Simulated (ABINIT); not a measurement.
# TlInTe2 (I4/mcm): modes at Γ and the response to a field

Aim: the zone-centre modes of TlInTe2 (I4/mcm).

Main program and level: ABINIT 10.8.3; DFT LDA, scalar-relativistic, plane waves, HGH norm-conserving pseudopotentials.

This is a report of a sequence of runs, with most program output left out.

## 1. Set-up

Symmetry: I4/mcm, No. 140, tetragonal system. Conventional cell: a = 8.478 Å, b = 8.478 Å, c = 7.185 Å, α = 90.00°, β = 90.00°, γ = 90.00°. Nearest to Tl lie 2 Tl at 3.59 Å and 8 Te at 3.59 Å. Nearest to In lie 4 Te at 2.81 Å. Te has 2 In at 2.81 Å and 4 Tl at 3.59 Å nearest. Farther neighbours and most contacts between anions are not listed.

## 2. A probe with smearing

A first run with smearing and empty bands tells whether the crystal has a gap, which decides between fixed occupations and smearing later on.

Contents of probe.abi:

```
# ground state
tolvrs 1.0d-08
prtden 1
prtwf 1

# basis, mesh and filling
ecut 20.0
ixc 7
ngkpt 4 4 4
nshiftk 1
shiftk 0.0 0.0 0.0
istwfk *1
occopt 7
tsmear 0.005
nband 26
nstep 100
diemac 9.0
prtebands 0
prtgsr 0
useylm 1

# cell and atoms
acell 13.20729231 13.20729231 13.20729231
rprim 
    -0.6065247027 0.6065247027 0.5140579442
    0.6065247027 -0.6065247027 0.5140579442
    0.6065247027 0.6065247027 -0.5140579442
ntypat 3
znucl 81 49 52
natom 8
typat 1 1 2 2 3 3 3 3
xred 
    0.25 0.25 0.0
    0.75 0.75 0.0
    0.75 0.25 0.5
    0.25 0.75 0.5
    0.6800000000 0.1800000000 0.8600000000
    0.1800000000 0.3200000000 0.5
    0.3200000000 0.8200000000 0.1400000000
    0.8200000000 0.6800000000 0.5
pp_dirpath "./pseudo"
pseudos "Tl.hgh, In.hgh, Te.hgh"
```

Launch:

```bash
$ OMP_NUM_THREADS=1 mpirun -n 13 abinit probe.abi > probe.log
```

It took 9.5 s on 13 MPI ranks of Arm Neoverse V1, shared host; 2 min of CPU time.

Numbers from this step:

```yaml
volume_per_atom: 32.28 Å³
pressure: -2.807 GPa
gap_on_the_k_mesh: 0.4495 eV
```

A gap of 0.45 eV opens on this mesh, so the crystal is taken as an insulator; the printed pressure holds the stress of the finite basis too.

## 3. Relaxing the cell and atoms

The harmonic expansion needs vanishing forces, and a free crystal bears no stress, so cell and atoms are brought to rest. Stress is more sensitive to the basis than forces are: the last 3 Ha under the cutoff are smoothed with ecutsm, and the cutoff is raised above that of the later runs.

Contents of relax.abi:

```
# relaxation
ionmov 2
optcell 2
dilatmx 1.08
ntime 40
tolmxf 1.0d-05
tolvrs 1.0d-14
prtwf 0
prtden 0
chksymtnons 0

# basis, mesh and filling
ecut 26.0
ecutsm 3.0
ixc 7
ngkpt 6 6 6
nshiftk 1
shiftk 0.0 0.0 0.0
istwfk *1
occopt 1
nband 18
nstep 100
diemac 9.0
prtebands 0
prtgsr 0
useylm 1

# cell and atoms
acell 13.20729231 13.20729231 13.20729231
rprim 
    -0.6065247027 0.6065247027 0.5140579442
    0.6065247027 -0.6065247027 0.5140579442
    0.6065247027 0.6065247027 -0.5140579442
ntypat 3
znucl 81 49 52
natom 8
typat 1 1 2 2 3 3 3 3
xred 
    0.25 0.25 0.0
    0.75 0.75 0.0
    0.75 0.25 0.5
    0.25 0.75 0.5
    0.6800000000 0.1800000000 0.8600000000
    0.1800000000 0.3200000000 0.5
    0.3200000000 0.8200000000 0.1400000000
    0.8200000000 0.6800000000 0.5
pp_dirpath "./pseudo"
pseudos "Tl.hgh, In.hgh, Te.hgh"
```

Launch:

```bash
$ OMP_NUM_THREADS=1 mpirun -n 16 abinit relax.abi > relax.log
```

Run time: 8.4 min. Hardware: 16 MPI ranks.

Step by step:

```csv
step,energy less that of the first step (eV),largest force (eV/Å),volume (Å³)
1,0.0000,0.2072,258.23
2,-0.0368,0.1442,256.08
3,-0.1486,0.3393,241.37
4,-0.1531,0.2759,242.42
5,-0.1615,0.1853,242.80
6,-0.1767,0.0414,241.41
7,-0.1860,0.0323,238.46
8,-0.1883,0.0237,236.53
9,-0.1886,0.0036,236.12
10,-0.1886,0.0041,236.06
11,-0.1888,0.0130,235.97
12,-0.1889,0.0183,235.86
13,-0.1891,0.0134,235.79
14,-0.1891,0.0043,235.79
15,-0.1892,0.0004,235.81
```

```csv
"conventional cell, symmetrised",before,after,change
a (Å),8.478,8.237,-2.8 %
b (Å),8.478,8.237,-2.8 %
c (Å),7.185,6.951,-3.3 %
volume (Å³/atom),32.28,29.48,-8.7 %
```

The atoms that moved most (Å, as changes of fractional coordinates times the final cell):

```csv
atom,dx,dy,dz,length
Te5,0.035,0.035,0.000,0.049
Te7,-0.035,-0.035,0.000,0.049
Te6,-0.035,0.035,0.000,0.049
Te8,0.035,-0.035,0.000,0.049
```

The relaxed structure:

```cif
data_structure
_symmetry_space_group_name_H-M 'P 1'
_symmetry_Int_Tables_number 1
_cell_length_a 6.7826
_cell_length_b 6.7826
_cell_length_c 6.7826
_cell_angle_alpha 105.221
_cell_angle_beta 105.221
_cell_angle_gamma 118.354
_cell_volume 235.81
loop_
_atom_site_label
_atom_site_type_symbol
_atom_site_fract_x
_atom_site_fract_y
_atom_site_fract_z
_atom_site_occupancy
Tl1 Tl 0.25000 0.25000 0.00000 1
Tl2 Tl 0.75000 0.75000 0.00000 1
In3 In 0.75000 0.25000 0.50000 1
In4 In 0.25000 0.75000 0.50000 1
Te5 Te 0.68420 0.18420 0.86840 1
Te6 Te 0.18420 0.31580 0.50000 1
Te7 Te 0.31580 0.81580 0.13160 1
Te8 Te 0.81580 0.68420 0.50000 1
```

Numbers from this step:

- volume per atom: 29.48 Å³
- pressure: 0.001210 GPa

The volume changes by -8.7 % in this run and stands -8.7 % from the first cell.

## 4. Self-consistent run for the response

The response is built on these wavefunctions, so the potential is converged far more tightly than an energy would need. The mesh is shifted off Γ, since shifted meshes converge sums over the zone faster.

Contents of gs.abi:

```
# ground state
tolvrs 1.0d-16
prtden 1
prtwf 1

# basis, mesh and filling
ecut 20.0
ixc 7
ngkpt 6 6 6
nshiftk 1
shiftk 0.5 0.5 0.5
istwfk *1
occopt 1
nband 18
nstep 100
diemac 9.0
prtebands 0
prtgsr 0
useylm 1

# cell and atoms
acell 12.81733226 12.81733226 12.81733226
rprim 
    -0.6072305167 0.6072305167 0.5123887189
    0.6072305167 -0.6072305167 0.5123887189
    0.6072305167 0.6072305167 -0.5123887189
ntypat 3
znucl 81 49 52
natom 8
typat 1 1 2 2 3 3 3 3
xred 
    0.25 0.25 0.0
    0.75 0.75 0.0
    0.75 0.25 0.5
    0.25 0.75 0.5
    0.6842003474 0.1842003474 0.8684006948
    0.1842003474 0.3157996526 0.5
    0.3157996526 0.8157996526 0.1315993052
    0.8157996526 0.6842003474 0.5
pp_dirpath "./pseudo"
pseudos "Tl.hgh, In.hgh, Te.hgh"
```

Launch:

```bash
$ OMP_NUM_THREADS=1 mpirun -n 16 abinit gs.abi > gs.log
```

Elapsed: 53 s, on 16 MPI ranks; 14 min of CPU time.

Read from the output:

| Quantity | Value |
| --- | --- |
| pressure | -0.09511 GPa |

The cell stands at -0.095 GPa, close enough for phonons.

## 5. The gap at rest

Empty bands on the ground state's density check that the gap assumed so far is there in this cell.

Contents of gap.abi:

```
# empty bands on the ground state's density
iscf -2
getden_filepath "gso_DEN"
tolwfr 1.0d-12
nbdbuf 2
prtwf 0

# basis, mesh and filling
ecut 20.0
ixc 7
ngkpt 6 6 6
nshiftk 1
shiftk 0.0 0.0 0.0
istwfk *1
occopt 1
nband 22
nstep 100
diemac 9.0
prtebands 0
prtgsr 0
useylm 1

# cell and atoms
acell 12.81733226 12.81733226 12.81733226
rprim 
    -0.6072305167 0.6072305167 0.5123887189
    0.6072305167 -0.6072305167 0.5123887189
    0.6072305167 0.6072305167 -0.5123887189
ntypat 3
znucl 81 49 52
natom 8
typat 1 1 2 2 3 3 3 3
xred 
    0.25 0.25 0.0
    0.75 0.75 0.0
    0.75 0.25 0.5
    0.25 0.75 0.5
    0.6842003474 0.1842003474 0.8684006948
    0.1842003474 0.3157996526 0.5
    0.3157996526 0.8157996526 0.1315993052
    0.8157996526 0.6842003474 0.5
pp_dirpath "./pseudo"
pseudos "Tl.hgh, In.hgh, Te.hgh"
```

Launch:

```bash
$ OMP_NUM_THREADS=1 mpirun -n 16 abinit gap.abi > gap.log
```

It took 11 s on 16 MPI ranks; 2.9 min of CPU time.

This step gave:

```
gap on the k-mesh : 0.1842 eV
```

In this cell the gap on the mesh is 0.18 eV, direct, so fixed occupations hold.

## 6. Linear response at Γ

The derivative of the wavefunctions by k comes first, since the response to a field is built on it; then the field and the displacements that symmetry doesn't supply are solved at q = 0.

It reads the wavefunctions written in step 4.

Contents of dfpt_gamma.abi:

```
ndtset 2

# common to the responses
getwfk_filepath "gso_WFK"
kptopt 2
nqpt 1
qpt 0.0 0.0 0.0
asr 0
chneut 0

# d/dk
rfelfd1 2
rfdir1 1 1 1
iscf1 -3
tolwfr1 1.0d-20

# displacements, field
rfphon2 1
rfatpol2 1 8
rfdir2 1 1 1
rfelfd2 3
getddk2 1
tolvrs2 1.0d-10
prtwf2 0

# basis, mesh and filling
ecut 20.0
ixc 7
ngkpt 6 6 6
nshiftk 1
shiftk 0.5 0.5 0.5
istwfk *1
occopt 1
nband 18
nstep 100
diemac 9.0
prtebands 0
prtgsr 0
useylm 1

# cell and atoms
acell 12.81733226 12.81733226 12.81733226
rprim 
    -0.6072305167 0.6072305167 0.5123887189
    0.6072305167 -0.6072305167 0.5123887189
    0.6072305167 0.6072305167 -0.5123887189
ntypat 3
znucl 81 49 52
natom 8
typat 1 1 2 2 3 3 3 3
xred 
    0.25 0.25 0.0
    0.75 0.75 0.0
    0.75 0.25 0.5
    0.25 0.75 0.5
    0.6842003474 0.1842003474 0.8684006948
    0.1842003474 0.3157996526 0.5
    0.3157996526 0.8157996526 0.1315993052
    0.8157996526 0.6842003474 0.5
pp_dirpath "./pseudo"
pseudos "Tl.hgh, In.hgh, Te.hgh"
```

Launch:

```bash
$ OMP_NUM_THREADS=1 mpirun -n 16 abinit dfpt_gamma.abi > dfpt_gamma.log
```

Run time: 15 min. Hardware: 16 MPI ranks; 4 h of CPU time.

This step gave:

* miss of the charge sum rule: 0.01474 e
* largest acoustic frequency at the zone centre before the sum rule: 0.29 cm⁻¹
* highest optical zone-centre mode (no LO-TO term): 185.3 cm⁻¹
* lowest optical zone-centre mode: -19.48 cm⁻¹
* mean high-frequency dielectric constant: 15.33
* largest Born charge in size (third of the trace): 2.926 e

Born charge (rows field, columns displacement), before the sum rule (e), principal values of the symmetric part by kind of site:

```csv
atom,atoms with these values,low,middle,high,mean
Tl1,2,2.46,2.96,2.96,2.79
In3,2,2.48,2.48,3.82,2.93
Te5,4,-3.14,-2.74,-2.69,-2.86
```

In full for Tl1:

```
2.96 0.00 0.00
0.00 2.96 0.00
0.00 0.00 2.46
```

High-frequency dielectric tensor:

```
15.03  0.00  0.00
 0.00 15.03  0.00
 0.00  0.00 15.94
```

The acoustic modes at Γ come out as far as 0.3 cm⁻¹ from zero, where they should vanish, a small numerical error; the Born charges miss their sum rule by 0.015 e, which is good. The lowest optical mode is imaginary, 19i cm⁻¹, an instability at this level and on this k mesh.

## 7. Zone-centre analysis

anaddb reads the merged derivatives, imposes the acoustic sum rule and charge neutrality, and adds the LO-TO term along chosen directions.

Contents of anaddb.abi:

```
ddb_filepath "gamma_DDB"
output_file "anaddb.abo"
outdata_prefix "anaddb"
asr 1
chneut 1
enunit 2
eivec 1
nph1l 1
qph1l 0.0 0.0 0.0 1.0
dieflag 2
nph2l 3
qph2l 
    1.0 0.0 0.0 0.0
    0.0 0.0 1.0 0.0
    1.0 1.0 1.0 0.0
```

Contents of mrgddb.in:

```
gamma_DDB
merged
2
dfpt_gammao_DS2_DDB
gso_DDB
```

Launch:

```bash
$ mrgddb < mrgddb.in > mrgddb.log
$ OMP_NUM_THREADS=1 anaddb anaddb.abi > anaddb.log
```

Wall time 0.52 s (1 thread).

Numbers from this step:

```yaml
lowest_optical_zone_centre_mode: -19.49 cm⁻¹
highest_mode_moved_by_the_lo_to_term: 168.6 cm⁻¹
```

No LO-TO term; unit eigenvectors of the mass-weighted matrix, from anaddb's displacements. The modes at Γ (shares of kinetic energy by element, %) (negative means imaginary):

```csv
mode,frequency (cm⁻¹),Tl %,In %,Te %
1,-19.5,58,0,42
2,-8.1,64,11,25
3,0.0,36,20,44
4,0.0,36,20,44
5,0.0,36,20,44
6,25.5,99,0,0
7,25.5,99,0,0
8,35.9,57,18,25
9,35.9,57,18,25
10,49.3,1,47,52
11,49.3,1,47,52
12,72.2,42,0,58
13,74.4,7,9,84
14,74.4,7,9,84
15,76.7,0,0,100
16,88.6,0,40,60
17,105.3,0,0,100
18,127.2,0,0,100
19,137.0,0,52,48
20,137.0,0,52,48
21,138.1,0,69,31
22,158.8,0,53,47
23,158.8,0,53,47
24,185.3,0,60,40
```

Displacements in mode 1 (-19.5 cm⁻¹), the largest set to 1:
```
Tl1  0.00  0.00  1.00
Tl2  0.00  0.00 -1.00
In3  0.00  0.00  0.00
In4  0.00  0.00  0.00
Te5 -0.54  0.54  0.00
Te6 -0.54 -0.54  0.00
Te7  0.54 -0.54  0.00
Te8  0.54  0.54  0.00
```

Displacements in mode 24 (185.3 cm⁻¹), the largest set to 1:
```
Tl1  0.00  0.00  0.00
Tl2  0.00  0.00  0.00
In3  0.00  0.00  1.00
In4  0.00  0.00 -1.00
Te5  0.39  0.39  0.00
Te6  0.39 -0.39  0.00
Te7 -0.39 -0.39  0.00
Te8 -0.39  0.39  0.00
```

With imaginary modes the relaxed-ion tensors have no meaning and are not tabulated.

The rule moves no optical mode by more than 0.1 cm⁻¹.

## 8. Sum rules set otherwise (asr 0)

Without the rule the raw error of the acoustic modes shows.

Changes to anaddb.abi since step 7:

```diff
@@ -3,4 +3,4 @@
 outdata_prefix "anaddb"
-asr 1
-chneut 1
+asr 0
+chneut 0
 enunit 2
```

mrgddb.in is that of step 7.

Run time: 0.5 s. Hardware: 1 thread.

This step gave:

```yaml
lowest_optical_zone_centre_mode: -19.48 cm⁻¹
```

Zone-centre frequencies as printed; negative means imaginary. Modes:

```csv
mode,frequency (cm⁻¹)
1,-19.48
2,-8.11
3,0.27
4,0.29
5,0.29
6,25.51
7,25.51
8,35.87
9,35.87
10,49.33
11,49.33
12,72.24
13,74.36
14,74.36
15,76.71
16,88.6
17,105.3
18,127.2
19,137
20,137
21,138.1
22,158.8
23,158.8
24,185.3
```

## 9. Outcome

```json
{"space group after relaxation": "I4/mcm", "volume per atom": "29.5 Å³", "highest optical zone-centre mode (no LO-TO term)": "185.3 cm⁻¹", "lowest optical zone-centre mode": "-19.5 cm⁻¹", "highest mode moved by the LO-TO term": "168.6 cm⁻¹", "mean high-frequency dielectric constant": "15.3", "largest Born charge in size (third of the trace)": "2.93 e", "imaginary optical modes at the zone centre (no q mesh in this session)": "yes"}
```

What this shows: At the LDA level the optical modes of TlInTe2 (I4/mcm) at the zone centre (no LO-TO term) run from 19i to 185 cm⁻¹, so the structure is a saddle point. Along the directions run, the highest mode that the macroscopic field moves lies at 169 cm⁻¹. These are harmonic frequencies at zero temperature: anharmonic shifts and linewidths and thermal expansion are left out. Spin-orbit coupling is left out, which can matter for the heavy elements here. The HGH files keep few electrons and have no core correction, which is cheap but rough for In and Tl. The relaxed cell is 9 % smaller in volume than the measured one, and all results belong to that cell.

[Host names and launcher messages were left out of these logs when they were recorded.]

[Logs are printed without paths, hosts, clocks, repeated set-up lines and the standing remarks that a program may print on its own settings, such as how far it seeks lower states.]

[Hosts, paths, dates, database ids (printed as entryN), source tags and the programs' standing remarks are cut or masked in the printed files.]
